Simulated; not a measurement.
## The self-interstitial Al_i (6-fold void) in AlN (P6_3mc) at charge +1

Wanted: the geometry of Al_i (6-fold void) at charge +1 in AlN (P6_3mc), and the states that it brings. We take a cell of 72 host atoms with 1 Al put in.

Program: an electronic-structure code. Level of theory: plane-wave PAW DFT, r2SCAN; relaxation and single points of a defect supercell at fixed charge in a uniform background. Results are calculated unless marked as measured.

## (1) The starting structure

The cell holds 73 atoms: 37 Al and 36 N. Cell: a = 9.320 Å, b = 9.320 Å, c = 9.956 Å, α = 90.0°, β = 90.0°, γ = 120.0°. It derives from AlN (space group P6_3mc). Nearest the centre at fractional (0.768, 0.717, 0.095): Al73 at 0.00 Å, N71 at 1.82 Å, Al65 at 1.82 Å, Al62 at 1.82 Å, N60 at 1.82 Å, Al70 at 1.82 Å, N68 at 1.82 Å, N39 at 2.78 Å. The cell carries charge +1.

Coordinates:

```xyz
73
Lattice="9.3196 0.0000 0.0000 -4.6598 8.0710 0.0000 0.0000 0.0000 9.9565" Properties=species:S:1:pos:R:3 pbc="T T T"
Al    1.5533    0.8968    2.4852
Al    0.0000    1.7936    4.9743
N     1.5533    0.8968    4.3848
N     0.0000    1.7936    1.8957
Al    1.5533    0.8968    7.4634
Al    0.0000    1.7936    9.9525
N     1.5533    0.8968    9.3631
N     0.0000    1.7936    6.8739
Al    0.0000    3.5871    2.4852
Al   -1.5533    4.4839    4.9743
N     0.0000    3.5871    4.3848
N    -1.5533    4.4839    1.8957
Al    0.0000    3.5871    7.4634
Al   -1.5533    4.4839    9.9525
N     0.0000    3.5871    9.3631
N    -1.5533    4.4839    6.8739
Al   -1.5533    6.2774    2.4852
Al   -3.1065    7.1742    4.9743
N    -1.5533    6.2774    4.3848
N    -3.1065    7.1742    1.8957
Al   -1.5533    6.2774    7.4634
Al   -3.1065    7.1742    9.9525
N    -1.5533    6.2774    9.3631
N    -3.1065    7.1742    6.8739
Al    4.6598    0.8968    2.4852
Al    3.1065    1.7936    4.9743
N     4.6598    0.8968    4.3848
N     3.1065    1.7936    1.8957
Al    4.6598    0.8968    7.4634
Al    3.1065    1.7936    9.9525
N     4.6598    0.8968    9.3631
N     3.1065    1.7936    6.8739
Al    3.1065    3.5871    2.4852
Al    1.5533    4.4839    4.9743
N     3.1065    3.5871    4.3848
N     1.5533    4.4839    1.8957
Al    3.1065    3.5871    7.4634
Al    1.5533    4.4839    9.9525
N     3.1065    3.5871    9.3631
N     1.5533    4.4839    6.8739
Al    1.5533    6.2774    2.4852
Al    0.0000    7.1742    4.9743
N     1.5533    6.2774    4.3848
N     0.0000    7.1742    1.8957
Al    1.5533    6.2774    7.4634
Al    0.0000    7.1742    9.9525
N     1.5533    6.2774    9.3631
N     0.0000    7.1742    6.8739
Al    7.7663    0.8968    2.4852
Al    6.2130    1.7936    4.9743
N     7.7663    0.8968    4.3848
N     6.2130    1.7936    1.8957
Al    7.7663    0.8968    7.4634
Al    6.2130    1.7936    9.9525
N     7.7663    0.8968    9.3631
N     6.2130    1.7936    6.8739
Al    6.2130    3.5871    2.4852
Al    4.6598    4.4839    4.9743
N     6.2130    3.5871    4.3848
N     4.6598    4.4839    1.8957
Al    6.2130    3.5871    7.4634
Al    4.6598    4.4839    9.9525
N     6.2130    3.5871    9.3631
N     4.6598    4.4839    6.8739
Al    4.6598    6.2774    2.4852
Al    3.1065    7.1742    4.9743
N     4.6598    6.2774    4.3848
N     3.1065    7.1742    1.8957
Al    4.6598    6.2774    7.4634
Al    3.1065    7.1742    9.9525
N     4.6598    6.2774    9.3631
N     3.1065    7.1742    6.8739
Al    3.8169    5.7908    0.9459
```

Known beforehand: the electronic dielectric constant, (4.49, 4.49, 4.72), and the static one, (8.15, 8.15, 9.65), computed on the host (DFPT, PBEsol, on the r2SCAN cell), and a cell off the functional's own equilibrium shifts the ionic part.

The cell's shortest repeat is 9.3 Å.

## (2) Geometry, r2SCAN

Random displacements of about 0.05 Å break the site symmetry at the start, so that the relaxation can reach a distorted minimum if there is one. Forces are taken at one point at (¼, ¼, ¼). The cell holds 1 electron fewer than the neutral one, with a uniform background that keeps it neutral on the whole.

File qp1.relax/input.yaml:

```yaml
crystal:
  lattice:
    - [3.10652185, 3.0e-08, 0.0]
    - [-1.55326095, 2.69032682, 0.0]
    - [0.0, 0.0, 4.97823886]
  atoms:
    - { symbol: Al, position: [0.66666667, 0.33333333, 0.49920333] }
    - { symbol: Al, position: [0.33333333, 0.66666667, 0.99920333] }
    - { symbol: "N", position: [0.66666667, 0.33333333, 0.88079667] }
    - { symbol: "N", position: [0.33333333, 0.66666667, 0.38079667] }
  supercell: [3, 3, 2]
  defects:
    - { interstitial: { symbol: Al, position: [0.768304, 0.717485, 0.095] } }
total_charge: 1
basis:
  ecutwfc: 500
  xc_grid: 2
hamiltonian:
  xc: r2scan
  pseudopotentials: { kind: paw, paw: { folder: soft_1 } }
kpoints:
  mp_grid: { grid: [1, 1, 1], shift: [0.25, 0.25, 0.25] }
scf:
  occupations: { method: fixed }
  max_iter: 80
output:
  forces: true
  charged_corrections: { epsilon: [4.49, 4.49, 4.72], static_epsilon: [8.15, 8.15, 9.65] }
relax:
  f_tol: 0.02
  max_steps: 80
  random_displacement: { amplitude: 0.05, seed: 9109 }
checkpoint:
  write: "../qp1.relax.run"
  compress: false
  write_wavefunctions: true
  write_every: 100000
```

Launch:

```console
dft run input.yaml --threads 4 --pin off --max-ram 7536MiB --backend cpu --events-out ev --progress --plain --runs-dir out
```

Numbers of over 12 decimals in the logs are rounded to 6 here.

The program printed:

```text
[... repeated set-up lines and file paths are left out, and long positions are rounded to six places ...]
Engine: dft, aarch64-unknown-linux-gnu
Pseudopotentials: kind: paw
Pseudopotential: Al, paw, valence charge 3, recommended cutoff 500 eV (meta_gga), soft_1/Al.paw
Pseudopotential: N, paw, valence charge 5, recommended cutoff 500 eV (meta_gga), soft_1/N.paw
Functional definition: r2SCAN
  parameter k0 = 0.174
  parameter k1 = 0.065
  parameter a1 = 4.9479
  exchange = r2scan_x(k0 = k0, k1 = k1, a1 = a1)
  correlation = r2scan_c
Crystal: 73 atoms, lattice volume = 748.907 Å³
Basis set: ecut = 500 eV, 18913 PW (Γ), exchange–correlation on 144×144×150 points (8 copies of the dense FFT grid, shifted against one another)
Bands: 218, of which v1, the nominal top of the filled ones, is band 145 counted from 1 (144 counted from 0)
Symmetry: 1 space group operations
k-points: 1
Non-local potential: Al, projectors of the file, l = 0: 2, l = 1: 2, l = 2: 1
Non-local potential: N, projectors of the file, l = 0: 2, l = 1: 2, l = 2: 1
PAW form: soft (Blöchl's): semilocal exchange-correlation on the pseudo side does not see the compensation charge
PAW frozen core: Al, regenerated for the run's functional (the file was generated under x = pbe(κ = 0.804, μ = 0.219515), c = pbe(β = 0.066725))
PAW frozen core: N, regenerated for the run's functional (the file was generated under x = pbe(κ = 0.804, μ = 0.219515), c = pbe(β = 0.066725))
PAW one-centre angular grid: Al, 302 points (default); XC on 160 Gauss nodes
PAW one-centre angular grid: N, 302 points (default); XC on 160 Gauss nodes
Initial density: superposition of atomic densities (chi_scale 0.1, normalization cell, long waves kept (reshape's long-wave potential 0.15 eV rms))
Initial wavefunctions: pseudopotential atomic-orbital guess
Functional: x = r2scan, c = r2scan; τ floored in thin density (d = 2e-4 eV/Å³)
SCF iter   1: F=—  HF=-33995.914053 eV  |F-HF|=—  |Δ(HF+E_count)|=         —  Δρ=1.38e-1  dr2=1.78e2  dr2_τ=2.00e1  ethr=3.10e-3  ⟨swp⟩=5.0  Hψ=750  notcnv=0  defer=71
preconditioner: auto → Resta (q_TF=auto, 2.329 Å⁻¹)  ε∞=3.3  [insulator: Δε(μ)=1.461 eV  Ē_g=15.257 eV  n_scr=156 (ndim 8)  ℏωp=23.1 eV  f_vac=0.000  ε∞_Penn≈3.3]
SCF iter   2: F=—  HF=-33951.458924 eV  |F-HF|=—  |Δ(HF+E_count)|=    4.45e1  Δρ=4.78e-2  dr2=1.28e1  dr2_τ=3.94e0  ethr=3.10e-3  ⟨swp⟩=4.0  Hψ=485  notcnv=0  defer=69
SCF iter   3: F=—  HF=-33954.919768 eV  |F-HF|=—  |Δ(HF+E_count)|=    3.46e0  Δρ=2.42e-2  dr2=2.98e0  dr2_τ=1.64e-1  ethr=3.10e-3  ⟨swp⟩=3.0  Hψ=264  notcnv=0  defer=71
SCF iter   4: F=—  HF=-33955.240083 eV  |F-HF|=—  |Δ(HF+E_count)|=   3.20e-1  Δρ=4.86e-3  dr2=2.79e-1  dr2_τ=1.58e-2  ethr=1.03e-3  ⟨swp⟩=3.0  Hψ=373  notcnv=0  defer=71
SCF iter   5: F=—  HF=-33955.210158 eV  |F-HF|=—  |Δ(HF+E_count)|=   2.99e-2  Δρ=1.83e-3  dr2=3.39e-2  dr2_τ=2.51e-3  ethr=9.63e-5  ⟨swp⟩=3.0  Hψ=298  notcnv=0  defer=71
SCF iter   6: F=—  HF=-33955.208801 eV  |F-HF|=—  |Δ(HF+E_count)|=   1.36e-3  Δρ=5.61e-4  dr2=2.93e-3  dr2_τ=2.43e-4  ethr=1.17e-5  ⟨swp⟩=2.0  Hψ=229  notcnv=0  defer=71
SCF iter   7: F=—  HF=-33955.208488 eV  |F-HF|=—  |Δ(HF+E_count)|=   3.13e-4  Δρ=2.24e-4  dr2=3.50e-4  dr2_τ=4.64e-5  ethr=1.01e-6  ⟨swp⟩=2.0  Hψ=262  notcnv=0  defer=71
SCF iter   8: F=—  HF=-33955.208508 eV  |F-HF|=—  |Δ(HF+E_count)|=   1.95e-5  Δρ=8.67e-5  dr2=9.12e-5  dr2_τ=3.42e-6  ethr=1.21e-7  ⟨swp⟩=2.0  Hψ=296  notcnv=0  defer=71
SCF iter   9: F=-33955.208504 eV  HF=-33955.208505 eV  |F-HF|=6.52e-7  |Δ(HF+E_count)|=   3.14e-6  Δρ=1.50e-5  dr2=1.46e-6  dr2_τ=2.34e-7  ethr=3.45e-9  ⟨swp⟩=3.0  Hψ=735  notcnv=0
SCF 1 converged in 9 iterations: F = -33955.208504 eV  dr2 = 1.46e-6
  greatest PAW one-centre occupation: 0.810 electrons in one spin orbital (limit 2), on the N atom at site 59 (counted from 0), in its partial waves of l = 0
relax step   1: F+E_penalty+E_count = -33955.20850407 eV  Δ(F+E_penalty+E_count) = +0.000e0 eV  max|allowed force component| = 1.415e1 eV/Å  Δτ_max = 0.0000 Å  (9 SCF iters, dr2 threshold 1.00e-5 eV, accepted)
[... the SCF cycles and remarks between the steps are left out from here to the last step ...]
relax step   2: F+E_penalty+E_count = -33963.33678229 eV  Δ(F+E_penalty+E_count) = -8.128e0 eV  max|allowed force component| = 5.309e0 eV/Å  Δτ_max = 0.1978 Å  (6 SCF iters, dr2 threshold 1.00e-4 eV, accepted)
relax step   3: F+E_penalty+E_count = -33966.76082326 eV  Δ(F+E_penalty+E_count) = -3.424e0 eV  max|allowed force component| = 1.302e0 eV/Å  Δτ_max = 0.1956 Å  (6 SCF iters, dr2 threshold 1.00e-4 eV, accepted)
relax step   4: F+E_penalty+E_count = -33967.09649297 eV  Δ(F+E_penalty+E_count) = -3.357e-1 eV  max|allowed force component| = 8.791e-1 eV/Å  Δτ_max = 0.0730 Å  (5 SCF iters, dr2 threshold 1.00e-4 eV, accepted)
relax step   5: F+E_penalty+E_count = -33967.51490394 eV  Δ(F+E_penalty+E_count) = -4.184e-1 eV  max|allowed force component| = 9.563e-1 eV/Å  Δτ_max = 0.2000 Å  (6 SCF iters, dr2 threshold 4.83e-5 eV, accepted)
relax step   6: F+E_penalty+E_count = -33967.80485976 eV  Δ(F+E_penalty+E_count) = -2.900e-1 eV  max|allowed force component| = 7.061e-1 eV/Å  Δτ_max = 0.1945 Å  (6 SCF iters, dr2 threshold 1.00e-4 eV, accepted)
relax step   7: F+E_penalty+E_count = -33968.07362461 eV  Δ(F+E_penalty+E_count) = -2.688e-1 eV  max|allowed force component| = 4.272e-1 eV/Å  Δτ_max = 0.2000 Å  (6 SCF iters, dr2 threshold 1.00e-4 eV, accepted)
relax step   8: F+E_penalty+E_count = -33968.14147604 eV  Δ(F+E_penalty+E_count) = -6.785e-2 eV  max|allowed force component| = 6.148e-1 eV/Å  Δτ_max = 0.0810 Å  (6 SCF iters, dr2 threshold 6.68e-5 eV, accepted)
relax step   9: F+E_penalty+E_count = -33968.29986013 eV  Δ(F+E_penalty+E_count) = -1.584e-1 eV  max|allowed force component| = 3.168e-1 eV/Å  Δτ_max = 0.2000 Å  (6 SCF iters, dr2 threshold 1.00e-4 eV, accepted)
relax step  10: F+E_penalty+E_count = -33968.31248593 eV  Δ(F+E_penalty+E_count) = -1.263e-2 eV  max|allowed force component| = 3.910e-1 eV/Å  Δτ_max = 0.1439 Å  (6 SCF iters, dr2 threshold 2.67e-5 eV, accepted)
relax step  11: F+E_penalty+E_count = -33968.34970811 eV  Δ(F+E_penalty+E_count) = -3.722e-2 eV  max|allowed force component| = 1.524e-1 eV/Å  Δτ_max = 0.0687 Å  (5 SCF iters, dr2 threshold 4.06e-5 eV, accepted)
relax step  12: F+E_penalty+E_count = -33968.25865109 eV  Δ(F+E_penalty+E_count) = +9.106e-2 eV  max|allowed force component| = 1.830e0 eV/Å  Δτ_max = 0.1079 Å  (6 SCF iters, dr2 threshold 3.52e-6 eV, rejected (line search))
relax step  13: F+E_penalty+E_count = -33968.35886154 eV  Δ(F+E_penalty+E_count) = -9.153e-3 eV  max|allowed force component| = 1.462e-1 eV/Å  Δτ_max = 0.0229 Å  (8 SCF iters, accepted)
relax step  14: F+E_penalty+E_count = -33968.36336907 eV  Δ(F+E_penalty+E_count) = -4.508e-3 eV  max|allowed force component| = 8.861e-2 eV/Å  Δτ_max = 0.0535 Å  (6 SCF iters, dr2 threshold 3.25e-6 eV, accepted)
relax step  15: F+E_penalty+E_count = -33968.36546574 eV  Δ(F+E_penalty+E_count) = -2.097e-3 eV  max|allowed force component| = 3.713e-2 eV/Å  Δτ_max = 0.0061 Å  (4 SCF iters, dr2 threshold 2.88e-6 eV, accepted)
SCF iter   1: F=—  HF=-33968.366310 eV  |F-HF|=—  |Δ(HF+E_count)|=         —  Δρ=1.28e-4  dr2=1.78e-4  dr2_τ=2.40e-4  ethr=6.58e-7  ⟨swp⟩=4.0  Hψ=423  notcnv=0  defer=71
SCF iter   2: F=—  HF=-33968.366279 eV  |F-HF|=—  |Δ(HF+E_count)|=   3.12e-5  Δρ=6.03e-5  dr2=3.07e-5  dr2_τ=9.04e-7  ethr=6.14e-8  ⟨swp⟩=2.0  Hψ=227  notcnv=0  defer=69
SCF iter   3: F=—  HF=-33968.365758 eV  |F-HF|=—  |Δ(HF+E_count)|=   5.21e-4  Δρ=1.79e-5  dr2=2.06e-6  dr2_τ=3.70e-7  ethr=1.06e-8  ⟨swp⟩=2.0  Hψ=258  notcnv=0  defer=69
SCF iter   4: F=—  HF=-33968.365758 eV  |F-HF|=—  |Δ(HF+E_count)|=   1.07e-8  Δρ=5.53e-6  dr2=2.28e-7  dr2_τ=2.02e-8  ethr=7.11e-10  ⟨swp⟩=2.0  Hψ=294  notcnv=0  defer=69
SCF iter   5: F=-33968.365758 eV  HF=-33968.365758 eV  |F-HF|=7.66e-9  |Δ(HF+E_count)|=   5.38e-8  Δρ=1.69e-6  dr2=2.04e-8  dr2_τ=3.25e-9  ethr=3.45e-11  ⟨swp⟩=4.0  Hψ=513  notcnv=0
SCF 16 converged in 5 iterations: F = -33968.365758 eV  dr2 = 2.04e-8
relax step  16: F+E_penalty+E_count = -33968.36575798 eV  Δ(F+E_penalty+E_count) = -2.922e-4 eV  max|allowed force component| = 1.155e-2 eV/Å  Δτ_max = 0.0022 Å  (5 SCF iters, accepted)
NSCF: frozen V_eff on 1 k-points
the band table was solved once a step of the walk had ended and its energy, with any forces and stress, was formed, with the checks that follow a solve (1211 applications of the Hamiltonian). They found nothing against the state; [...]
iter 1 solved again at ethr=7.02e-12 eV; its pass at ethr=3.10e-3 eV (dr2=2.03e-8 eV) is discarded
SCF iter   1: F=—  HF=-33968.365758 eV  |F-HF|=—  |Δ(HF+E_count)|=         —  Δρ=1.69e-6  dr2=2.04e-8  dr2_τ=3.24e-9  ethr=7.02e-12  ⟨swp⟩=1.0  Hψ=606  notcnv=0
SCF iter   2: F=-33968.365758 eV  HF=-33968.365758 eV  |F-HF|=1.30e-9  |Δ(HF+E_count)|=  9.24e-10  Δρ=6.57e-7  dr2=3.18e-9  dr2_τ=5.19e-10  ethr=7.02e-12  ⟨swp⟩=3.0  Hψ=512  notcnv=0
SCF 17 converged in 2 iterations: F = -33968.365758 eV  dr2 = 3.18e-9
NSCF: frozen V_eff on 1 k-points
the band table was solved once a step of the walk had ended and its energy, with any forces and stress, was formed, with the checks that follow a solve (780 applications of the Hamiltonian). They found nothing against the state; [...]
SCF converged after 2 iterations
Free energy (F): -33968.365758 eV
Harris-Foulkes:  -33968.365758 eV  (|F-HF|=1.30e-9)
Internal energy: -33968.365758 eV  (E = F + TS)
E sigma→0 (E₀):  -33968.365758 eV
Fermi energy:    10.161852 eV
--- Per-component energies (eV) ---
  E_band       = 464.361320
  E_kinetic    = 5717.400250
  E_local      = -7599.902691  (includes V_loc(G=0)·N_el)
  E_nonlocal   = 1584.061815
  E_hartree    = 2851.235999
  E_xc         = -3502.100176
  E_vxc        = -4275.949618  (∫ρ·V_xc dr)
  E_paw        = -22256.557486  (= ΣΔE_a)
  E_vpaw       = -891.517697  (= ΣTr[D̂ρ^β])
  E_aug_tail   = 0.000294  (compensation charges beyond the density's cutoff)
  E_vtau       = 227.796992  (kinetic-family band-sum trace: ∫τ·v_τ [+ j·A + Jᵃ·Aᵃ] dr)
  E_ewald      = -10759.215432
  E_core_change = -3.288332  (= ΣΔE_core)
  E_smearing   = -0.000000  (= −TS)
  E_closure    = 0.000000  (closes the sum)
  E_deformation_potential = 17.574063  (in the stress; not in F)
  Σ components = -33968.365758   (vs F -33968.365758, Δ=0.00e0)
--- Forces (eV/Å), atoms counted from 1 ---
  atom   1  Al    -0.00080826    -0.00205813    -0.00052938
  atom   2  Al    -0.00126469    -0.00219674     0.00008228
  [... 30 atoms left out ...]
  atom  33  Al    -0.00097086     0.00177183    -0.00307169
  [... 5 atoms left out ...]
  atom  39  N      0.00058253     0.00688100     0.00367104
  [... 7 atoms left out ...]
  atom  47  N     -0.00169592    -0.00293706    -0.00536271
  [... 12 atoms left out ...]
  atom  60  N     -0.00036032    -0.00106502     0.00756616
  [... 1 atom left out ...]
  atom  62  Al     0.00363479    -0.00490151    -0.00841898
  [... 2 atoms left out ...]
  atom  65  Al     0.00115422    -0.00609333    -0.00203975
  [... 2 atoms left out ...]
  atom  68  N      0.00048113     0.00046649     0.00974534
  [... 1 atom left out ...]
  atom  70  Al    -0.00191630     0.00122674     0.00547941
  atom  71  N      0.00179700    -0.00213021    -0.00441174
  [... 1 atom left out ...]
  atom  73  Al     0.00358850     0.00738357    -0.01159672
  max |Σ_I F_I| component: 9.25e-3 eV/Å
--- Charged-cell corrections in eV (Makov–Payne, q = +1.000 e, ε = [8.150, 8.150, 9.650]) ---
  F (periodic)     = -33968.365758  (uncorrected; the corrections below are reported, never added to it)
  E_corr1          = +0.262777  (monopole, q²α_M/2ε̄L, of the cell on which ε is isotropic)
  F Makov-Payne    = -33968.102980  (F + E_corr1; no measured alignment; for a localised charge, not one spread in a band: unchecked)
  no potential alignment in this run, which stands beside a crystal: run the host's input off dft write-host-input, and read the two finished runs by dft place-levels (neither reads a slab, a wire or a sheet, whose cell leaves a vacuum)
--- Band table (eV) ---
  k-point 0: bands = ["-8.8689", "-8.4932", "-8.3235", "-8.2010", [... 210 left out ...] "18.0634", "18.1349", "18.2938", "18.3794"]
--- Relaxed structure (16 steps of the walk, 15 accepted, 0 SCFs on fresh bases) ---
  F+E_penalty+E_count = -33968.36575798 eV   max|allowed force component| = 1.155e-2 eV/Å
  atoms:
    - { symbol: Al, position: [0.224507, 0.113830, 0.247870] }
    - { symbol: Al, position: [0.114143, 0.224746, 0.500166] }
    [... 30 atoms left out ...]
    - { symbol: Al, position: [0.550346, 0.432276, 0.259344] }
    [... 5 atoms left out ...]
    - { symbol: N, position: [0.554212, 0.440358, 0.933861] }
    [... 7 atoms left out ...]
    - { symbol: N, position: [0.536871, 0.777536, 0.913892] }
    [... 12 atoms left out ...]
    - { symbol: N, position: [0.778307, 0.567498, 0.193238] }
    [... 1 atom left out ...]
    - { symbol: Al, position: [0.782296, 0.560604, 0.980523] }
    [... 2 atoms left out ...]
    - { symbol: Al, position: [0.915635, 0.789675, 0.277900] }
    [... 2 atoms left out ...]
    - { symbol: N, position: [0.774496, 0.879576, 0.247021] }
    [... 1 atom left out ...]
    - { symbol: Al, position: [0.768170, 0.868635, 0.940728] }
    - { symbol: N, position: [0.908619, 0.777803, 0.914342] }
    [... 1 atom left out ...]
    - { symbol: Al, position: [0.684801, 0.700548, 0.133805] }
```

Elapsed: 5.8 min, on 4 threads of Arm Neoverse N1, shared host; peak memory 1.6 GiB; 22 min of CPU time.

Step by step:

```
step  energy less that of the first step (eV)  largest force component (eV/Å)
   1                                   0.0000                         14.1459
   2                                  -8.1283                          5.3087
   3                                 -11.5523                          1.3023
   4                                 -11.8880                          0.8791
   5                                 -12.3064                          0.9563
   6                                 -12.5964                          0.7061
   7                                 -12.8651                          0.4272
   8                                 -12.9330                          0.6148
   9                                 -13.0914                          0.3168
  10                                 -13.1040                          0.3910
  11                                 -13.1412                          0.1524
  12                                 -13.0501                          1.8304
  13                                 -13.1504                          0.1462
  14                                 -13.1549                          0.0886
  15                                 -13.1570                          0.0371
  16                                 -13.1573                          0.0116
```

Relaxation step 12 was tried and not accepted.

The atoms that moved most (Å, from the sites as typed, ahead of the random displacement, the mean shift of all atoms taken out):

```
atom      dx      dy      dz  length
Al73  -0.699  -0.140   0.391   0.813
Al70   0.005  -0.167  -0.581   0.605
 N68   0.013  -0.078   0.568   0.574
Al65   0.194   0.093   0.286   0.358
Al41  -0.172   0.089   0.285   0.345
 N71   0.184  -0.003  -0.255   0.314
 N47  -0.172  -0.005  -0.259   0.311
 N67   0.086  -0.007   0.200   0.218
```

The largest force component ends at 0.0116 eV/Å, within the tolerance of 0.02 eV/Å. The energy fell by 13.16 eV, counted from the randomly displaced start.

Neighbours of Al73 at the end:

```
atom  distance (Å)
 N68         1.833
 N60         1.931
 N36         1.934
Al70         2.353
Al41         2.363
Al65         2.364
Al62         2.458
Al38         2.459
Al33         2.500
```

(Part 1 of 2 ends here.)

[Logs are printed without paths, hosts, clocks, repeated set-up lines and the standing remarks that a program may print on its own settings, such as how far it seeks lower states.]

[Hosts, paths, dates, database ids (printed as entryN), source tags and the programs' standing remarks are cut or masked in the printed files.]

[A defect's name tells the site on which it was built; relaxed atoms can leave that site.]

[For some hosts the program warned that the k-mesh of the response run may be too coarse for force constants and the static dielectric constant; such warnings are not shown here.]
